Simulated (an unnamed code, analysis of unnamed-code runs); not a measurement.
# Where F_O puts its levels in the gap of LaVO4 (I4_1/amd)

Aim: at which Fermi levels does F_O in LaVO4 (I4_1/amd) change its charge? The model is a cell of 48 host atoms with 1 O taken out and 1 F put in.

Method: place-levels on PBEsol runs: charge-transition levels and formation energies with image-charge correction and potential alignment at the atomic sites, in the unnamed code.

## 1. Set-up

The cell holds 48 atoms: 8 La, 8 V, 31 O and 1 F. Cell: a = 9.865 Å, b = 9.865 Å, c = 10.510 Å, α = 57.8°, β = 57.8°, γ = 64.4°. It derives from LaVO4 (space group I4_1/amd). Nearest the centre at fractional (0.620, 0.298, 0.702): F39 at 0.00 Å, V11 at 1.71 Å, La3 at 2.46 Å, La8 at 2.53 Å, O44 at 2.64 Å, O26 at 2.87 Å, O23 at 2.87 Å, O20 at 2.89 Å.

Screening for the image-charge correction: ε∞ = (3.93, 3.93, 4.89), ε0 = (10.91, 10.91, 15.55), from a response run on this crystal (DFPT, PBEsol) at that run's own cell.

The cell's shortest repeat is 9.9 Å.

## 2. The runs of each charge state

Levels follow from differences of total energies between charge states, each relaxed by itself.

Each atom starts 0.05 Å or so off its site in a random direction: a symmetric start keeps its symmetry, and would miss off-centre moves and Jahn–Teller distortions. Forces are taken at the zone centre alone. The cell holds 1 electron fewer than the neutral one, with a uniform background that keeps it neutral on the whole.

The sampling was tested on the host first: at the k-points planned (1x1x1 Gamma-centred) its energy lies -0.002 eV an atom from the dense-mesh value, under the bound of 0.02 eV set for this test; that bounds the host's error, not the defect's.

One state's input; the others differ in charge, spin, start and seed, and in occupations where the table says so.

qp1.relax_smeared/input.yaml reads:

```yaml
crystal:
  lattice:
    - [0.0, 7.43200125, 6.48783084]
    - [7.43200125, 0.0, 6.48783084]
    - [7.43200125, 7.43200125, 0.0]
  atoms:
    - { symbol: La, position: [0.0, 0.0, 0.0] }
    - { symbol: La, position: [0.25, 0.25, 0.25] }
    - { symbol: La, position: [0.5, 0.5, 0.5] }
[... 4 atom lines left out ...]
    - { symbol: La, position: [0.875, 0.375, 0.625] }
[... 2 atom lines left out ...]
    - { symbol: V, position: [0.625, 0.125, 0.875] }
[... 1 atom line left out ...]
    - { symbol: V, position: [0.0, 0.0, 0.5] }
    - { symbol: V, position: [0.25, 0.25, 0.75] }
    - { symbol: V, position: [0.5, 0.5, 0.0] }
[... 2 atom lines left out ...]
    - { symbol: O, position: [0.25474903, 0.07726097, 0.92273903] }
[... 1 atom line left out ...]
    - { symbol: O, position: [0.75474903, 0.57726097, 0.42273903] }
[... 1 atom line left out ...]
    - { symbol: O, position: [0.37974903, 0.70226097, 0.62025097] }
    - { symbol: O, position: [0.62974903, 0.95226097, 0.87025097] }
[... 2 atom lines left out ...]
    - { symbol: O, position: [0.45226097, 0.12974903, 0.04773903] }
    - { symbol: O, position: [0.70226097, 0.37974903, 0.29773903] }
[... 2 atom lines left out ...]
    - { symbol: O, position: [0.32726097, 0.50474903, 0.99525097] }
[... 1 atom line left out ...]
    - { symbol: O, position: [0.82726097, 0.00474903, 0.49525097] }
    - { symbol: O, position: [0.24525097, 0.42273903, 0.75474903] }
[... 2 atom lines left out ...]
    - { symbol: O, position: [0.99525097, 0.17273903, 0.50474903] }
[... 2 atom lines left out ...]
    - { symbol: O, position: [0.62025097, 0.29773903, 0.70226097] }
[... 4 atom lines left out ...]
    - { symbol: O, position: [0.79773903, 0.12025097, 0.87974903] }
[... 1 atom line left out ...]
    - { symbol: O, position: [0.42273903, 0.24525097, 0.57726097] }
    - { symbol: O, position: [0.67273903, 0.49525097, 0.82726097] }
    - { symbol: O, position: [0.92273903, 0.74525097, 0.07726097] }
  supercell: [1, 1, 1]
  defects: [{ substitution: { at: 38, symbol: F } }]
total_charge: 1
basis:
  ecutwfc: 420
  xc_grid: 2
hamiltonian:
  xc: pbesol
kpoints:
  mp_grid: { grid: [1, 1, 1] }
scf:
  occupations: { method: fermi_dirac, width: 0.01 }
  max_iter: 100
output:
  forces: true
  charged_corrections:
    epsilon: [3.93, 3.93, 4.89]
    static_epsilon: [10.91, 10.91, 15.55]
relax:
  f_tol: 0.01
  max_steps: 80
  random_displacement: { amplitude: 0.05, seed: 8159 }
checkpoint:
  write: "../qp1.relax_smeared.run"
  compress: false
  write_wavefunctions: true
  write_every: 100000
```

On the command line:

```bash
dft run input.yaml --threads 4 --pin off --max-ram 7536MiB --backend cpu --events-out ev --progress --plain --runs-dir out
```

The run of this state that the levels use, under PBEsol:

qp1.point/input.yaml reads:

```yaml
crystal:
  checkpoint: "../qp1.relax_smeared.run"
  host: checkpoint
total_charge: 1
basis:
  ecutwfc: 420
  xc_grid: 2
hamiltonian:
  xc: pbesol
kpoints:
  mp_grid: { grid: [1, 1, 1] }
scf:
  occupations: { method: fermi_dirac, width: 0.01 }
  max_iter: 100
output:
  forces: true
  eigenvalues: true
  charged_corrections:
    epsilon: [3.93, 3.93, 4.89]
    static_epsilon: [10.91, 10.91, 15.55]
    defect_position: [0.620251, 0.297739, 0.702261]
  eigenstates: { localisation: true }
  populations: true
  band_densities: [{ bands: [v1, v1] }, { bands: [c1, c1] }]
  write_density: true
  write_potential: true
  volumetric_format: npy
checkpoint:
  read: "../qp1.relax_smeared.run"
  write: "../qp1.point.run"
  compress: false
  write_wavefunctions: false
  write_every: 100000
```

Relaxations under PBEsol at the zone centre alone; times on 4 threads of Arm Neoverse V2, shared host:

```tsv
charge	moment (μB)	occupations	outcome	steps	largest displacement against the far atoms (Å)	time
0	1	fermi-dirac	converged	7	0.11	90 s
+1	0	fermi-dirac	converged	9	0.11	41 s
```

Single points under PBEsol at the zone centre alone; times on 4 threads of Arm Neoverse V2, shared host:

```tsv
charge	moment (μB)	occupations	outcome	time
0	1	fermi-dirac	converged	14 s
+1	0	fermi-dirac	converged	4 s
```

Distances (Å) from F39 to the nearest atoms after relaxation with PBEsol:

```tsv
charge	moment (μB)	1.	2.	3.	4.	5.	6.
0	1	V 1.85	La 2.52	La 2.61	O 2.67	O 2.84	O 2.95
+1	0	V 1.82	La 2.53	La 2.63	O 2.67	O 2.86	O 2.91
```

## 3. place-levels, PBEsol

A charged cell interacts with its images and the background, and its potential has another zero than the host's. place-levels removes the first by a point-charge model, screened by the static dielectric constant since the ions have relaxed around the charge, and the second by comparing potentials at atoms far from the defect.

The host is a run of the defect-free crystal in the same cutoffs, grids and k-points, so that basis and sampling errors cancel in part in the differences. Its band edges come from a run of the primitive cell that searches the zone for them. Chemical potentials are energies per atom of O (O2 molecule) and F (F2 molecule), run with the same functional and cutoff.

levels.point.yaml reads:

```yaml
host:
  run: host.point.run
  levels_from: { run: edges.point.run }
states: [q0_M1.point.run, qp1.point.run]
geometry_from:
  q0_M1.point.run: q0_M1.relax_smeared.run
  qp1.point.run: qp1.relax_smeared.run
  host.point.run: host.relax.run
chemical_potentials:
  O:
    energy: -558.282649
    dataset: "<sha256 of the dataset>"
  F:
    energy: -797.642924
    dataset: <sha256 of the dataset>
epsilon: [3.93, 3.93, 4.89]
static_epsilon: [10.91, 10.91, 15.55]
vertical:
  - { from: qp1.point.run, to: qp1.point_neutral.run }
```

On the command line:

```bash
dft place-levels levels.point.yaml -- --threads 4 --pin off --max-ram 7536MiB
```

Numbers of over 12 decimals in the logs are rounded to 6 here.

What it wrote:

```text
[... repeated set-up lines and file paths are left out, and long positions are rounded to six places ...]
(+1/0) 2.642 eV above the valence edge, 0.399 eV under the conduction edge
formation energy of charge +1: -2.373 eV with the Fermi level at the valence edge
formation energy of charge 0: +0.269 eV with the Fermi level at the valence edge
vertical +1 to 0: no energy, since no alignment is typed
  the change from vertical[0].from (qp1.point.run) to vertical[0].to (qp1.point_neutral.run): by its potential at epsilon [3.93, 3.93, 4.89] it stands at 0.608 0.077 0.923, with an rms radius of about 4.3 Å (2.6 2.4 2.4 Å across the planes of the cell's [...]
  edges by pbesol of host.levels_from (edges.point.run), its mesh sampled to repeats of 37.05 Å (the valence edge +0.040 eV and the conduction edge +0.001 eV from those of the host's own run), gap 3.042 eV; the host is sampled to repeats of 9.87 Å
  the defect's cells are sampled to repeats of 9.87 Å, like sampling
  charge +1: -90633.4895 eV with its correction of +0.260 eV, at epsilon [10.91, 10.91, 15.55], aligned at sites: +0.0711 eV, mean over 15 atomic sites at or beyond 4.93 Å from the host's site at [0.6204, 0.2978, 0.7022] by the defect at [0.6203, 0.2977, [...]
  charge 0: +0.000 eV for its dipole among its images, +0.046 omitted
  of states[1] (qp1.point.run): it parts from the run at its places by a charge that spreads by about 2.6 Å along one vector (1.4 Å or more is wide), by its potential at epsilon [3.93, 3.93, 4.89], taken for that of held ions (one typed too small widens it), [...]
  of states[0] (q0_M1.point.run): its only k-point is the zone centre, where a defect's energies can be off by tenths of an eV or more: see "From the zone centre to a mesh" in the quickstart; [...]
  of vertical[0].from (qp1.point.run): its only k-point is the zone centre, where a defect's energies can be off by tenths of an eV or more: see "From the zone centre to a mesh" in the quickstart; [...]
  of vertical[0].to (qp1.point_neutral.run): its only k-point is the zone centre, where a defect's energies can be off by tenths of an eV or more: see "From the zone centre to a mesh" in the quickstart; [...]
```

Elapsed: 0.17 s, on 4 threads of Arm Neoverse V2, shared host.

Levels between the charges placed, in eV above the valence top:

```tsv
	gap (eV)	(+1/0)
PBEsol	3.04	2.64
```

Corrections by state:

```tsv
charge	moment (μB)	image terms and alignment (eV)	band filling (eV)	ε used	over the lowest of its charge, as the program ranks them, band filling apart (eV)
+1	0.0	0.260	-	principal values (10.91, 10.91, 15.55)	0.000
0	1.0	0.000	-	-	0.000
```

The charged structures listed were also run neutral, and place-levels reads from each pair, by the potential or the spins, how wide the charge is by which they differ; that can be the carrier of either run.

```tsv
charge	rms radius (Å)	spread where it is widest against the cell (Å)	wide from (Å)	reading
+1	4.3	2.57	1.41	wide
```

The neutral runs of these pairs need not share the spin of the lowest neutral state, and very wide values only mean spread over the cell.

From the program's caveats on the states, each cut to its opening words:

- charge +1: it parts from the run at its places by a charge that spreads by about 2.6 Å along one vector (1.4 Å or more is wide), by its potential at epsilon [3.93, 3.93, [...]
- charge +1, 0 (1 μB): its only k-point is the zone centre, where a defect's energies can be off by tenths of an eV or more
- charge +1: the far atoms show a dipole or second moment of the defect's charge, for which the correction takes or leaves out 0.074 eV: further moments aren't read, and [...]
- charge +1: its displacements don't fall off away from the defect: farther atoms stand 0.01 Å off the host's places
- charge 0 (1 μB): its displacements don't fall off away from the defect: farther atoms stand 0.011 Å off the host's places
- charge 0 (1 μB): flagged: stability check not made

Chemical potentials of the elements' reference phases, run alike. Formation energy by charge state (elemental references; gap 3.04 eV):

```tsv
charge	at valence top (eV)	at conduction bottom (eV)	correction included (eV)
+1	-2.37	0.67	0.26
0	0.27	0.27	0.00
```

(Fermi level (eV), lowest formation energy (eV)): (0.00, -2.37), (0.28, -2.10), (0.55, -1.82), (0.83, -1.54), (1.11, -1.27), (1.38, -0.99), (1.66, -0.71), (1.94, -0.44), (2.21, -0.16), (2.49, 0.12), (2.77, 0.27), (3.04, 0.27)

## 4. Summary of results

```
gap of the host                                                             : 3.04 eV (PBEsol)
level (plus 1/0)                                                            : 2.64 eV above the valence top
lowest of the charges placed, just above the valence top (0.02 eV)          : +1
lowest of the charges placed, just below the conduction bottom (0.02 eV)    : 0
lowest formation energy at mid-gap of the charges run, elemental references : -0.85 eV
```

In words: Of the charges placed (0 and +1), the lowest changes at 2.64 eV (+1/0) above the valence top, in a gap of 3.04 eV. Charges above +1 and below 0 were not placed, so these runs say nothing of levels that involve them. States placed: +1 at 0 μB; 0 at 1 μB. Other spin states or structures, where not listed, weren't placed. F is taken at its element; compounds, which aren't counted here, bound the chemical potentials and would shift these formation energies. Limits: sampling at the zone centre alone can move energies of charged and open-shell states by tenths of an eV or more in cells of this size; PBEsol makes the gap too small and tends to spread out bound carriers; where a gas molecule sets a chemical potential or the host's formation energy, its binding is uncorrected; spin–orbit coupling, which can matter with heavy atoms, is left out.

[Logs are printed without paths, hosts, clocks, repeated set-up lines and the standing remarks that a program may print on its own settings, such as how far it seeks lower states.]

[Hosts, paths, dates, database ids (printed as entryN), source tags and the programs' standing remarks are cut or masked in the printed files.]

[Where a table of states has a column of steps, it counts the stored structures, which are thinned; the runs took as many ionic steps or more.]

[A defect's name tells the site on which it was built; relaxed atoms can leave that site.]

[For some hosts the program warned that the k-mesh of the response run may be too coarse for force constants and the static dielectric constant; such warnings are not shown here.]
